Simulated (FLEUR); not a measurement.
# FeCo (Wairauite): cost and accuracy of the functional, part 5 of 5

Aim: see how far the moments and order energies of FeCo (Wairauite) move with the functional, and what each set costs.

FLEUR MaX-R8.1; several functionals; all-electron FLAPW, Dirac cores, scalar-relativistic bands.

So far, largest spin moment in the muffin-tin sphere (μB): step 2 (rung 1 (LDA (VWN)), start ferro ++, LDA LAPW, FLEUR) 2.78; step 9 (rung 4 (revPBE), start antiferro q=(0,1/2,1/2) +-+-, revPBE LAPW, FLEUR) 2.79; step 10 (rung 5 (Wu-Cohen GGA), start ferro ++, Wu-Cohen LAPW, FLEUR) 2.83; step 11 (rung 5 (Wu-Cohen GGA), start antiferro q=(0,1/2,1/2) +-+-, Wu-Cohen LAPW, FLEUR) 2.73; step 12 (rung 6 (PW91), start ferro ++, PW91 LAPW, FLEUR) 2.84.

**13. Set 6 (PW91), start antiferro q=(0,1/2,1/2) +-+-**

Level of this step: PW91; all-electron FLAPW, Dirac cores, scalar-relativistic bands (FLEUR).

The k list default-1 (kpts.xml, not shown) is a Γ-centred 10×5×10 mesh.

The input, inp.xml:

```
<?xml version="1.0" encoding="UTF-8" standalone="no"?>
<fleurInput fleurInputVersion="0.39">
   <comment>
      FeCo
   </comment>
   <calculationSetup>
      <cutoffs Kmax="3.6" Gmax="10.8" GmaxXC="10.8" numbands="0"/>
      <scfLoop itmax="90" minDistance="0.00002" maxIterBroyd="15" imix="Anderson" alpha="0.05" precondParam="0.0" spinf="2.0" sdNocoIR="T"/>
      <coreElectrons ctail="T" frcor="F" kcrel="0" coretail_lmax="0"/>
      <xcFunctional name="pw91" relativisticCorrections="F"/>
      <magnetism jspins="2"/>
      <soc l_soc="F" theta="0.0" phi="0.0" spav="F"/>
      <expertModes spex="0" secvar="F"/>
      <geometryOptimization l_f="F" forcealpha="1.0" forcemix="BFGS" epsdisp="0.00001" epsforce="0.00001"/>
      <ldaU l_linMix="F" mixParam="0.05" spinf="1.0"/>
   </calculationSetup>
   <cell>
      <bzIntegration valenceElectrons="66.0" mode="hist" fermiSmearingEnergy="0.00183747">
         <kPointListSelection listName="default-1"/>
         <xi:include xmlns:xi="http://www.w3.org/2001/XInclude" href="kpts.xml"> </xi:include>
      </bzIntegration>
      <xi:include xmlns:xi="http://www.w3.org/2001/XInclude" href="sym.xml"> </xi:include>
      <bulkLattice scale="1.0">
         <bravaisMatrix>
            <row-1>    5.3989475379821998     0.0000000000000000     0.0000000000000000</row-1>
            <row-2>    0.0000000000000000    10.7978950759643997     0.0000000000000000</row-2>
            <row-3>    0.0000000000000000     5.3989475379821998     5.3989475379821998</row-3>
         </bravaisMatrix>
      </bulkLattice>
   </cell>
   <atomSpecies>
      <species name="Iron (Fe) 2.801" element="Fe" atomicNumber="26">
         <mtSphere radius="2.28" gridPoints="753" logIncrement="0.016"/>
         <atomicCutoffs lmax="8" lnonsphr="6"/>
         <electronConfig flipSpins="F">
            <coreConfig>(1s1/2) (2s1/2) (2p1/2) (2p3/2)</coreConfig>
            <valenceConfig>(3s1/2) (3p1/2) (3p3/2) (4s1/2) (3d3/2) (3d5/2)</valenceConfig>
            <stateOccupation state="(3d3/2)" spinUp="1.4005" spinDown="0.9995"/>
            <stateOccupation state="(3d5/2)" spinUp="3.0" spinDown="0.6"/>
         </electronConfig>
         <energyParameters s="4" p="4" d="3" f="4"/>
         <lo type="SCLO" l="0" n="3" eDeriv="0"/>
         <lo type="SCLO" l="1" n="3" eDeriv="0"/>
      </species>
      <species name="Iron (Fe) -2.801" element="Fe" atomicNumber="26">
         <mtSphere radius="2.28" gridPoints="753" logIncrement="0.016"/>
         <atomicCutoffs lmax="8" lnonsphr="6"/>
         <electronConfig flipSpins="F">
            <coreConfig>(1s1/2) (2s1/2) (2p1/2) (2p3/2)</coreConfig>
            <valenceConfig>(3s1/2) (3p1/2) (3p3/2) (4s1/2) (3d3/2) (3d5/2)</valenceConfig>
            <stateOccupation state="(3d3/2)" spinUp="0.9995" spinDown="1.4005"/>
            <stateOccupation state="(3d5/2)" spinUp="0.6" spinDown="3.0"/>
         </electronConfig>
         <energyParameters s="4" p="4" d="3" f="4"/>
         <lo type="SCLO" l="0" n="3" eDeriv="0"/>
         <lo type="SCLO" l="1" n="3" eDeriv="0"/>
      </species>
      <species name="Cobalt (Co2.000" element="Co" atomicNumber="27">
         <mtSphere radius="2.28" gridPoints="753" logIncrement="0.016"/>
         <atomicCutoffs lmax="8" lnonsphr="6"/>
         <electronConfig flipSpins="F">
            <coreConfig>(1s1/2) (2s1/2) (2p1/2) (2p3/2)</coreConfig>
            <valenceConfig>(3s1/2) (3p1/2) (3p3/2) (4s1/2) (3d3/2) (3d5/2)</valenceConfig>
            <stateOccupation state="(3d3/2)" spinUp="1.5" spinDown="1.3"/>
            <stateOccupation state="(3d5/2)" spinUp="3.0" spinDown="1.2"/>
         </electronConfig>
         <energyParameters s="4" p="4" d="3" f="4"/>
         <lo type="SCLO" l="0" n="3" eDeriv="0"/>
         <lo type="SCLO" l="1" n="3" eDeriv="0"/>
      </species>
      <species name="Cobalt (Co-2.000" element="Co" atomicNumber="27">
         <mtSphere radius="2.28" gridPoints="753" logIncrement="0.016"/>
         <atomicCutoffs lmax="8" lnonsphr="6"/>
         <electronConfig flipSpins="F">
            <coreConfig>(1s1/2) (2s1/2) (2p1/2) (2p3/2)</coreConfig>
            <valenceConfig>(3s1/2) (3p1/2) (3p3/2) (4s1/2) (3d3/2) (3d5/2)</valenceConfig>
            <stateOccupation state="(3d3/2)" spinUp="1.3" spinDown="1.5"/>
            <stateOccupation state="(3d5/2)" spinUp="1.2" spinDown="3.0"/>
         </electronConfig>
         <energyParameters s="4" p="4" d="3" f="4"/>
         <lo type="SCLO" l="0" n="3" eDeriv="0"/>
         <lo type="SCLO" l="1" n="3" eDeriv="0"/>
      </species>
   </atomSpecies>
   <atomGroups>
      <atomGroup species="Iron (Fe) 2.801">
         <relPos label="                   1">1.000/2.000 .0000000000 1.000/2.000</relPos>
         <force calculate="T" relaxXYZ="TTT"/>
      </atomGroup>
      <atomGroup species="Iron (Fe) -2.801">
         <relPos label="                   2">1.000/2.000 1.000/2.000 1.000/2.000</relPos>
         <force calculate="T" relaxXYZ="TTT"/>
      </atomGroup>
      <atomGroup species="Cobalt (Co2.000">
         <relPos label="                   3">.0000000000 .0000000000 .0000000000</relPos>
         <force calculate="T" relaxXYZ="TTT"/>
      </atomGroup>
      <atomGroup species="Cobalt (Co-2.000">
         <relPos label="                   4">.0000000000 1.000/2.000 .0000000000</relPos>
         <force calculate="T" relaxXYZ="TTT"/>
      </atomGroup>
   </atomGroups>
   <output dos="F" band="F" slice="F">
      <bandDOS minEnergy="-.5*Htr" maxEnergy="0.5*Htr" sigma="0.015" storeEVData="T"/>
      <plotting iplot="0" polar="F">
         <plot TwoD="T" vec1="  1.0  0.0  0.0" vec2="  0.0  1.0  0.0" vec3="  0.0  0.0  1.0" zero="  0.0  0.0  0.0" file="plot"/>
      </plotting>
      <moessbauerParams electricFieldGradient="F" isomerShift="F" coreHyperfine="F" valenceHyperfine="F"/>
   </output>
</fleurInput>
```

The input, crystal.txt:

```
FeCo
&input film=F cartesian=F /
2.85700000000  0.00000000000  0.00000000000
0.00000000000  5.71400000000  0.00000000000
0.00000000000  2.85700000000  2.85700000000
1.8897261246
1.0 1.0 1.0

4
26 0.50000000000  0.00000000000  0.50000000000 : 2.801
26 0.50000000000  0.50000000000  0.50000000000 : -2.801
27 0.00000000000  0.00000000000  0.00000000000 : 2.000
27 0.00000000000  0.50000000000  0.00000000000 : -2.000

&kpt div1=10 div2=5 div3=10 gamma=T /
```

The run is started by

```bash
> OMP_NUM_THREADS=1 inpgen -f crystal.txt > inpgen.log  # inp.xml is then edited as shown
> OMP_NUM_THREADS=1 mpirun -n 4 fleur_MPI > fleur.log
```

Output:

```text
[banner, memory and clock lines left out]
Welcome to FLEUR        (www.flapw.de)
      MaX-Release 8.1          (www.max-centre.eu)

 ========== k-point set info ==========
 Selected k-point list: default-1
 k-point list type: mesh
 10 x 5 x 10
 Number of k points: 156

 [... set-up left out ...]
 Iteration:     1   Distance:      22.23733739 me/bohr^3
 Iteration:     2   Distance:      13.56906023 me/bohr^3
 Iteration:     3   Distance:      13.80497041 me/bohr^3
 Iteration:     4   Distance:      10.04916219 me/bohr^3
 Iteration:     5   Distance:      10.51808766 me/bohr^3
[...]
<sumOfEigenvalues value="    -3077.6987526871">
               <coreElectrons value="-3021.3063053009"/>
               <valenceElectrons value="-56.3924473862"/>
            </sumOfEigenvalues>
         [... left out ...]
            <freeEnergy value="-5333.9333997279"/>
            <extrapolationTo0K value="-5333.9325215973"/>
         </totalEnergy>
         <densityConvergence units="me/bohr^3">
            <chargeDensity spin="1" distance="0.0000051789"/>
            <chargeDensity spin="2" distance="0.0000052481"/>
            <overallChargeDensity distance="0.0000075540"/>
            <spinDensity distance="0.0000071877"/>
         </densityConvergence>
      </iteration>
```

The job ended after 3.5 min (4 MPI ranks of Intel Xeon Platinum 8488C (Sapphire Rapids), shared host; peak memory 0.41 GiB).

Read from the output:

```
free energy                                                       : -145143.7220 eV
program's band gap on this mesh (in a metal only a level spacing) : 1.48e-4 eV
magnetization                                                     : 0 μB
final state                                                       : antiferromagnetic
largest moment                                                    : 2.736 μB
```

This start lies +280.8 meV a seeded atom from the first, a change of +8.7 meV since set 5; its largest moment is 2.74 μB.

**14. The sets together**

List, by row:

| set | functional | state from the first start | state from the second start | second less first (meV a seeded atom) | moment, first (μB) | moment, second (μB) | CPU time (s), all starts |
| --- | --- | --- | --- | --- | --- | --- | --- |
| 1 | LDA (VWN) | ferromagnetic | antiferromagnetic | 243.3 | 2.778 | 2.672 | 752.2 |
| 2 | PBE | ferromagnetic | antiferromagnetic | 290.9 | 2.854 | 2.761 | 638.8 |
| 3 | PBEsol | ferromagnetic | antiferromagnetic | 279.3 | 2.84 | 2.762 | 629.1 |
| 4 | revPBE | ferromagnetic | antiferromagnetic | 301.7 | 2.875 | 2.795 | 707.9 |
| 5 | Wu-Cohen GGA | ferromagnetic | antiferromagnetic | 272.1 | 2.833 | 2.729 | 714.7 |
| 6 | PW91 | ferromagnetic | antiferromagnetic | 280.8 | 2.842 | 2.736 | 884.8 |

**15. What came out**

- range of the moment in the table, first start: 2.78 to 2.87 μB
- range of CPU time: 10 min to 15 min
- range of the energy difference: 243 to 302 meV a seeded atom

What this shows: For the first start the functionals give moments from 2.78 to 2.87 μB and energy differences from 243 to 302 meV a seeded atom, so the choice is one of physics, not of convergence; all use the same cell, so differences in their own lattice constants don't enter. The first start ends lower on every set. Differences are of free energies, so a wide smearing enters them.

[Logs and program files are shortened in this print: banners, set-up blocks, solver, clock and traceback lines can be left out without a mark of their own.]

[Logs are printed without paths, hosts, clocks, repeated set-up lines and the standing remarks that a program may print on its own settings, such as how far it seeks lower states.]

[Hosts, paths, dates, database ids (printed as entryN), source tags and the programs' standing remarks are cut or masked in the printed files.]

[Where a cell is said to come from a database of computed structures, the database is the Materials Project.]
